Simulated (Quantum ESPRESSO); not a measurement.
# N (P4_2/mnm): Raman and infrared activity, part 2 of 2

Wanted: vibrational spectra of N (P4_2/mnm) from linear and non-linear response.

Quantum ESPRESSO 8.0 development, patched; DFT LDA, scalar-relativistic, plane waves, PseudoDojo norm-conserving pseudopotentials.

So far. Step 2 (A probe with smearing): A gap of 6.7 eV opens on this mesh, so the crystal is taken as an insulator; the start stands at -2.1 GPa. Step 4 (Ground state): The cell stands at -0.0057 GPa, close enough for phonons. The relaxed cell has a = 3.707, c = 4.962 Å (conventional setting).

## 5. Linear response at Γ

At q = 0 one unit cell holds all displacements; symmetry groups them into irreducible representations that are solved one by one. The response to a field gives ε∞ and the Born charges, which polar modes need. Third-order response adds the Raman tensors.

Input file ph.in:

```
phonons
&inputph
   prefix = 'x'
   outdir = './tmp'
   fildyn = 'g.dyn'
   tr2_ph = 1.0d-18
   epsil = .true.
   lraman = .true.
   elop = .true.
/
0.000000000000 0.000000000000 0.000000000000
```

Launch:

```console
OMP_NUM_THREADS=1 mpirun -n 4 ph.x -nk 4 -in ph.in > ph.out
```

Log:

```text
[banners, grids, parts of the stress and lines that vanish by symmetry left out]
[banner, memory and clock lines left out]
Program PHONON v.8.0dev

[...]
(   1q-points):
[...]
Exchange-correlation= PW
                           (   1   4   0   0   0   0   0)
[...]
kinetic-energy cut-off    =      84.0000  Ry
     charge density cut-off    =     336.0000  Ry
     convergence threshold     =      1.0E-18
[...]
Exchange-correlation= PW
                           (   1   4   0   0   0   0   0)
[...]
q = (   0.0000000   0.0000000   0.0000000 )
     17 Sym.Ops. (with q -> -q+G )
     G cutoff =  417.7287  (  47871 G-vectors)     FFT grid: ( 48, 48, 60)
     number of k points=    45
[...]
Mode symmetry, D_4h(4/mmm) point group:
[...]
Dielectric constant
[...]
End of electric fields calculation
          Dielectric constant in cartesian axis
          (       1.933952467       0.000000000       0.000000000 )
          (       0.000000000       1.933952467       0.000000000 )
          (       0.000000000       0.000000000       1.724958889 )
          Effective charges (d Force / dE) in cartesian axis without acoustic sum rule applied (asr)
           atom    1  N     Mean Z*:        0.00000
      Ex  (        0.00000        0.00370        0.00000 )
      Ey  (        0.00370        0.00000        0.00000 )
      Ez  (       -0.00000       -0.00000       -0.00000 )
           atom    2  N     Mean Z*:        0.00000
      Ex  (        0.00000       -0.00370       -0.00000 )
      Ey  (       -0.00370        0.00000        0.00000 )
      Ez  (       -0.00000       -0.00000       -0.00000 )
           atom    3  N     Mean Z*:        0.00000
      Ex  (        0.00000        0.00370       -0.00000 )
      Ey  (        0.00370        0.00000        0.00000 )
      Ez  (        0.00000       -0.00000       -0.00000 )
           atom    4  N     Mean Z*:        0.00000
      Ex  (        0.00000       -0.00370        0.00000 )
      Ey  (       -0.00370        0.00000       -0.00000 )
      Ez  (        0.00000        0.00000       -0.00000 )
          Effective charges Sum: Mean:        0.00000
[...]
Effective charges (d Force / dE) in cartesian axis with asr applied:
           atom    1  N     Mean Z*:        0.00000
[...]
atom    2  N     Mean Z*:       -0.00000
[...]
atom    3  N     Mean Z*:        0.00000
[...]
atom    4  N     Mean Z*:        0.00000
[...]
Dielectric constant from finite-differences
          (       1.933947950       0.000000000       0.000000000 )
          (       0.000000000       1.933947950       0.000000000 )
          (       0.000000000       0.000000000       1.724967951 )
[...]
(       0.000000000       0.000000000       0.000000000 )
          (       0.000000000       0.000000000       0.000000000 )
          (       0.000000000      -0.000000000       0.000000000 )
          (       0.000000000       0.000000000       0.000000000 )
          (       0.000000000       0.000000000       0.000000000 )
          (       0.000000000       0.000000000       0.000000000 )
          (       0.000000000       0.000000000       0.000000000 )
          (       0.000000000       0.000000000       0.000000000 )
[...]
(      -0.126223371       0.382915884      -0.000000000 )
          (       0.000000000      -0.000000000       0.130698407 )
          (      -0.000000000       0.000000000      -0.058843796 )
          (       0.000000000      -0.000000000       0.058843796 )
          (      -0.058843796       0.058843796       0.000000000 )
[...]
Representation #   1 mode #   1
[...]
End of self-consistent calculation
     Convergence has been achieved
     Representation #   2 mode #   2
[...]
End of self-consistent calculation
     Convergence has been achieved
     Representation #   3 mode #   3
[...]
End of self-consistent calculation
     Convergence has been achieved
     Representation #   4 mode #   4
[...]
End of self-consistent calculation
     Convergence has been achieved
     Representation #   5 modes #   5   6
[...]
Convergence has been achieved
     Representation #   6 mode #   7
[...]
Convergence has been achieved
     Representation #   7 mode #   8
[...]
Convergence has been achieved
     Representation #   8 modes #   9  10
[...]
End of self-consistent calculation
     Convergence has been achieved
     Representation #   9 modes #  11  12
[...]
End of self-consistent calculation
     Convergence has been achieved
[...]
Dielectric constant in cartesian axis
          (       1.933952467       0.000000000       0.000000000 )
          (       0.000000000       1.933952467       0.000000000 )
          (       0.000000000       0.000000000       1.724958889 )
          Effective charges (d Force / dE) in cartesian axis without acoustic sum rule applied (asr)
           atom    1  N     Mean Z*:        0.00000
      Ex  (        0.00000        0.00370        0.00000 )
      Ey  (        0.00370        0.00000        0.00000 )
      Ez  (       -0.00000       -0.00000       -0.00000 )
           atom    2  N     Mean Z*:        0.00000
      Ex  (        0.00000       -0.00370       -0.00000 )
      Ey  (       -0.00370        0.00000        0.00000 )
      Ez  (       -0.00000       -0.00000       -0.00000 )
           atom    3  N     Mean Z*:        0.00000
      Ex  (        0.00000        0.00370       -0.00000 )
      Ey  (        0.00370        0.00000        0.00000 )
      Ez  (        0.00000       -0.00000       -0.00000 )
           atom    4  N     Mean Z*:        0.00000
      Ex  (        0.00000       -0.00370        0.00000 )
      Ey  (       -0.00370        0.00000       -0.00000 )
      Ez  (        0.00000        0.00000       -0.00000 )
          Effective charges Sum: Mean:        0.00000
[...]
Effective charges (d Force / dE) in cartesian axis with asr applied:
           atom    1  N     Mean Z*:        0.00000
[...]
atom    2  N     Mean Z*:       -0.00000
[...]
atom    3  N     Mean Z*:        0.00000
[...]
atom    4  N     Mean Z*:        0.00000
[...]
q = (    0.000000000   0.000000000   0.000000000 )
[...]
freq (    1) =       0.016684 [THz] =       0.556505 [cm-1]
     freq (    2) =       0.016684 [THz] =       0.556505 [cm-1]
     freq (    3) =       0.026128 [THz] =       0.871531 [cm-1]
     freq (    4) =       1.636333 [THz] =      54.582191 [cm-1]
     freq (    5) =       1.636333 [THz] =      54.582191 [cm-1]
     freq (    6) =       1.944906 [THz] =      64.875089 [cm-1]
     freq (    7) =       1.944906 [THz] =      64.875089 [cm-1]
     freq (    8) =       3.505611 [THz] =     116.934580 [cm-1]
     freq (    9) =       4.233358 [THz] =     141.209621 [cm-1]
     freq (   10) =       4.467563 [THz] =     149.021856 [cm-1]
     freq (   11) =      70.889162 [THz] =    2364.607921 [cm-1]
     freq (   12) =      70.968917 [THz] =    2367.268254 [cm-1]
[...]
Mode symmetry, D_4h(4/mmm) point group:
     freq (   1-   2) =          0.6  [cm-1]   --> E_u  X_5' M_5'  I
     freq (   3-   3) =          0.9  [cm-1]   --> A_2u X_4' M_4'  I
     freq (   4-   5) =         54.6  [cm-1]   --> E_g  X_5  M_5   R
     freq (   6-   7) =         64.9  [cm-1]   --> E_u  X_5' M_5'  I
     freq (   8-   8) =        116.9  [cm-1]   --> B_1u X_2' M_2'
     freq (   9-   9) =        141.2  [cm-1]   --> B_1g X_2  M_2   R
     freq (  10-  10) =        149.0  [cm-1]   --> A_2g X_4  M_4
     freq (  11-  11) =       2364.6  [cm-1]   --> A_1g X_1  M_1   R
     freq (  12-  12) =       2367.3  [cm-1]   --> B_2g X_3  M_3   R
```

The job ended after 21 min (4 MPI ranks of Arm Neoverse V1, shared host; 84 min of CPU time).

Numbers from this step:

- miss of the charge sum rule: 0 e
- largest acoustic frequency at the zone centre before the sum rule: 0.87 cm⁻¹
- highest optical zone-centre mode (no LO-TO term): 2367 cm⁻¹
- lowest optical zone-centre mode: 54.58 cm⁻¹
- mean high-frequency dielectric constant: 1.864

Born charge (rows field, columns displacement), before the sum rule (e), principal values of the symmetric part by kind of site:

```csv
atom,atoms with these values,low,middle,high,mean
N1,4,-0.0037,0.0000,0.0037,0.0000
```

In full for N1:

```
0.0000 0.0037 0.0000
0.0037 0.0000 0.0000
0.0000 0.0000 0.0000
```

High-frequency dielectric tensor:

```
1.93 0.00 0.00
0.00 1.93 0.00
0.00 0.00 1.73
```

The acoustic modes at Γ come out as far as 0.9 cm⁻¹ from zero, where they should vanish, a small numerical error; the Born charges miss their sum rule by 0 e, which is good.

## 6. Modes with the sum rule

A rigid shift of the crystal must cost nothing, but grids and finite bases break this; the acoustic sum rule is imposed before the matrix is diagonalised again.

Input file dynmat.in:

```
&input
   fildyn = 'g.dyn'
   asr = 'crystal'
   fileig = 'dynmat.eig'
   lperm = .true.
/
```

Launch:

```console
dynmat.x -in dynmat.in > dynmat.out
```

Log:

```text
[banner, memory and clock lines left out]
Program DYNMAT v.8.0dev

     Reading Dynamical Matrix from file g.dyn
     ...Force constants read
     ...epsilon and Z* read
     ...Raman cross sections read
     Acoustic Sum Rule: || Z*(ASR) - Z*(orig)|| =    2.834152E-06
     Acoustic Sum Rule: ||dyn(ASR) - dyn(orig)||=    2.243992E-06
     A direction for q was not specified:TO-LO splitting will be absent

     Polarizability (A^3 units)
     multiply by 0.776340 for Clausius-Mossotti correction (not under assume_isolated = 'mt')
         5.068561    0.000000    0.000000
         0.000000    5.068561    0.000000
         0.000000    0.000000    3.934353

     IR activities are in (D/A)^2/amu units
     Raman activities are in A^4/amu units
     multiply Raman by 0.363251 for Clausius-Mossotti correction (not under assume_isolated = 'mt')

# mode   [cm-1]    [THz]      IR          Raman   depol.fact
    1     -0.00   -0.0000    0.0000         0.0000    0.7497
    2     -0.00   -0.0000    0.0000         0.0000    0.7498
    3      0.00    0.0000    0.0000         0.0000    0.7500
    4     54.58    1.6363    0.0000         2.1840    0.7500
    5     54.58    1.6363    0.0000         2.1840    0.7500
    6     64.88    1.9449    0.0001         0.0000    0.7500
    7     64.88    1.9449    0.0001         0.0000    0.7499
    8    116.93    3.5056    0.0000         0.0000    0.7494
    9    141.21    4.2334    0.0000        10.0484    0.7500
   10    149.02    4.4676    0.0000         0.0000    0.7500
   11   2364.61   70.8892    0.0000       166.0203    0.0297
   12   2367.27   70.9689    0.0000        20.0984    0.7500

Electronic dielectric permittivity tensor (relative, adimensional)
         1.933952    0.000000    0.000000
         0.000000    1.933952    0.000000
         0.000000    0.000000    1.724959

 ... with zone-center polar mode contributions
         1.934622    0.000000    0.000000
         0.000000    1.934622    0.000000
         0.000000    0.000000    1.724959

 )
[end of the log left out, with the tail of the file of modes that dynmat.x writes under the same name]
```

It took 0.47 s on 1 thread.

Unit eigenvectors of the mass-weighted matrix after the sum rule; no LO-TO term. Modes at Γ:

```csv
mode,frequency (cm⁻¹)
1,0.0
2,0.0
3,0.0
4,54.6
5,54.6
6,64.9
7,64.9
8,116.9
9,141.2
10,149.0
11,2364.6
12,2367.3
```

Displacements in mode 4 (54.6 cm⁻¹), the largest set to 1:
```
N1   0.00  0.00  0.00
N2   0.00  0.00  1.00
N3   0.00  0.00  0.00
N4   0.00  0.00 -1.00
```

Displacements in mode 7 (64.9 cm⁻¹), the largest set to 1:
```
N1  -0.21  1.00  0.00
N2   0.21 -1.00  0.00
N3  -0.21  1.00  0.00
N4   0.21 -1.00  0.00
```

Degenerate modes summed. Lines of the Raman spectrum (strongest = 100):

```csv
position (cm⁻¹),lines merged,"Raman activity, relative"
55,2,2.6
65,2,0.0
117,1,0.0
141,1,6.1
149,1,0.0
2365,1,100
2367,1,12
```

The rule moves no optical mode by more than 0.1 cm⁻¹.

## 7. Sum rules set otherwise (asr no)

Without the rule the raw error of the acoustic modes shows.

Input file dynmat.in:

```
&input
   fildyn = 'g.dyn'
   asr = 'no'
   fileig = 'dynmat.eig'
   lperm = .true.
/
```

Launch:

```console
dynmat.x -in dynmat.in > dynmat.out
```

Log:

```text
[banner, memory and clock lines left out]
Program DYNMAT v.8.0dev

     Reading Dynamical Matrix from file g.dyn
     ...Force constants read
     ...epsilon and Z* read
     ...Raman cross sections read
     A direction for q was not specified:TO-LO splitting will be absent

     Polarizability (A^3 units)
     multiply by 0.776340 for Clausius-Mossotti correction (not under assume_isolated = 'mt')
         5.068561    0.000000    0.000000
         0.000000    5.068561    0.000000
         0.000000    0.000000    3.934353

     IR activities are in (D/A)^2/amu units
     Raman activities are in A^4/amu units
     multiply Raman by 0.363251 for Clausius-Mossotti correction (not under assume_isolated = 'mt')

# mode   [cm-1]    [THz]      IR          Raman   depol.fact
    1      0.56    0.0167    0.0000         0.0000    0.7499
    2      0.56    0.0167    0.0000         0.0000    0.7499
    3      0.87    0.0262    0.0000         0.0000    0.7500
    4     54.58    1.6363    0.0000         2.1840    0.7500
    5     54.58    1.6363    0.0000         2.1840    0.7500
    6     64.88    1.9449    0.0001         0.0000    0.7500
    7     64.88    1.9449    0.0001         0.0000    0.7500
    8    116.93    3.5056    0.0000         0.0000    0.7500
    9    141.21    4.2334    0.0000        10.0484    0.7500
   10    149.02    4.4676    0.0000         0.0000    0.7500
   11   2364.61   70.8892    0.0000       166.0203    0.0297
   12   2367.27   70.9689    0.0000        20.0984    0.7500

Electronic dielectric permittivity tensor (relative, adimensional)
         1.933952    0.000000    0.000000
         0.000000    1.933952    0.000000
         0.000000    0.000000    1.724959

 ... with zone-center polar mode contributions
         1.934622    0.000000   -0.000000
         0.000000    1.934622   -0.000000
        -0.000000   -0.000000    1.724959

[end of the log left out, with the tail of the file of modes that dynmat.x writes under the same name]
```

It took 0.46 s on 1 thread.

Zone-centre frequencies as printed; negative means imaginary. Modes:

```csv
mode,frequency (cm⁻¹)
1,0.56
2,0.56
3,0.87
4,54.58
5,54.58
6,64.88
7,64.88
8,116.9
9,141.2
10,149
11,2365
12,2367
```

Against the first rule no mode moves by more than 0.9 cm⁻¹.

## 8. Sum rules set otherwise: a sum rule for molecules or wires on a crystal

This rule also removes rotations, which suits molecules and not a crystal; it is tried to see the harm.

Input file dynmat.in:

```
&input
   fildyn = 'g.dyn'
   asr = 'zero-dim'
   fileig = 'dynmat.eig'
   lperm = .true.
/
```

Launch:

```console
dynmat.x -in dynmat.in > dynmat.out
```

Log:

```text
[banner, memory and clock lines left out]
Program DYNMAT v.8.0dev

     Reading Dynamical Matrix from file g.dyn
     ...Force constants read
     ...epsilon and Z* read
     ...Raman cross sections read
     Warning: this looks like a crystal, not a molecule in a box: use asr = 'crystal'
     Acoustic Sum Rule: || Z*(ASR) - Z*(orig)|| =    7.911949E-03
     Acoustic Sum Rule: ||dyn(ASR) - dyn(orig)||=    2.255654E-02
     Message from routine dynmat:
     WARNING: the charges keep any dipole. Ignore the strengths of the modes set to zero; with q typed a rigid rotation may get a frequency
     A direction for q was not specified:TO-LO splitting will be absent

     Polarizability (A^3 units)
     multiply by 0.776340 for Clausius-Mossotti correction (not under assume_isolated = 'mt')
         5.068561    0.000000    0.000000
         0.000000    5.068561    0.000000
         0.000000    0.000000    3.934353

     IR activities are in (D/A)^2/amu units
     Raman activities are in A^4/amu units
     multiply Raman by 0.363251 for Clausius-Mossotti correction (not under assume_isolated = 'mt')

# mode   [cm-1]    [THz]      IR          Raman   depol.fact
    1     -0.00   -0.0000    0.0000         0.1184    0.7500
    2     -0.00   -0.0000    0.0000         4.4274    0.7500
    3     -0.00   -0.0000    0.0000         2.3739    0.7500
    4      0.00    0.0000    0.0000         0.3178    0.7500
    5      0.00    0.0000    0.0000         0.9506    0.7500
    6      0.00    0.0000    0.0000         0.7892    0.7500
    7     55.58    1.6662    0.0000         1.9894    0.7500
    8     60.79    1.8225    0.0001         0.9115    0.7500
    9    116.93    3.5056    0.0000         0.0000    0.7500
   10    147.09    4.4096    0.0000         2.5382    0.7500
   11   2364.61   70.8892    0.0000       166.0203    0.0297
   12   2367.27   70.9689    0.0000        20.0984    0.7500

Electronic dielectric permittivity tensor (relative, adimensional)
         1.933952    0.000000    0.000000
         0.000000    1.933952    0.000000
         0.000000    0.000000    1.724959

 ... with zone-center polar mode contributions
         1.934215    0.000181    0.000000
         0.000181    1.934215    0.000000
         0.000000    0.000000    1.724959

[end of the log left out, with the tail of the file of modes that dynmat.x writes under the same name]
```

It took 0.48 s on 1 thread.

The program raised no error, yet the settings are not those of a careful run.

The fault: a sum rule for molecules or wires on a crystal; 3 optical modes are projected out to zero frequency, as if they were rotations.

For a crystal the rule has to be 'simple' or 'crystal'.

Zone-centre frequencies as printed; negative means imaginary. Modes:

```csv
mode,frequency (cm⁻¹)
1,0
2,0
3,0
4,0
5,0
6,0
7,55.58
8,60.79
9,116.9
10,147.1
11,2365
12,2367
```

## 9. Results

- space group after relaxation: P4_2/mnm
- volume per atom: 17.0 Å³
- gap on the k-mesh: 6.09 eV
- highest optical zone-centre mode (no LO-TO term): 2367 cm⁻¹
- lowest optical zone-centre mode: 54.6 cm⁻¹
- mean high-frequency dielectric constant: 1.86
- imaginary optical modes at the zone centre (no q mesh in this session): none

The largest Raman activity of N (P4_2/mnm) lies at 2365 cm⁻¹. At the LDA level the optical modes of N (P4_2/mnm) at the zone centre run from 55 to 2367 cm⁻¹. Of the 9 optical modes, 5 are Raman active alone, 2 are infrared active alone and 2 are silent; inversion symmetry keeps the two sets apart. These are harmonic frequencies at zero temperature: anharmonic shifts and linewidths and thermal expansion are left out. The build is a development version in which the Raman tensors of release 7.5 are mended; dynmat.x leaves out the electro-optic term of LO lines. The structure comes from a database and need not be the phase that is stable at ambient conditions.

[Host names and launcher messages were left out of these logs when they were recorded.]

[Logs are printed without paths, hosts, clocks, repeated set-up lines and the standing remarks that a program may print on its own settings, such as how far it seeks lower states.]

[Hosts, paths, dates, database ids (printed as entryN), source tags and the programs' standing remarks are cut or masked in the printed files.]
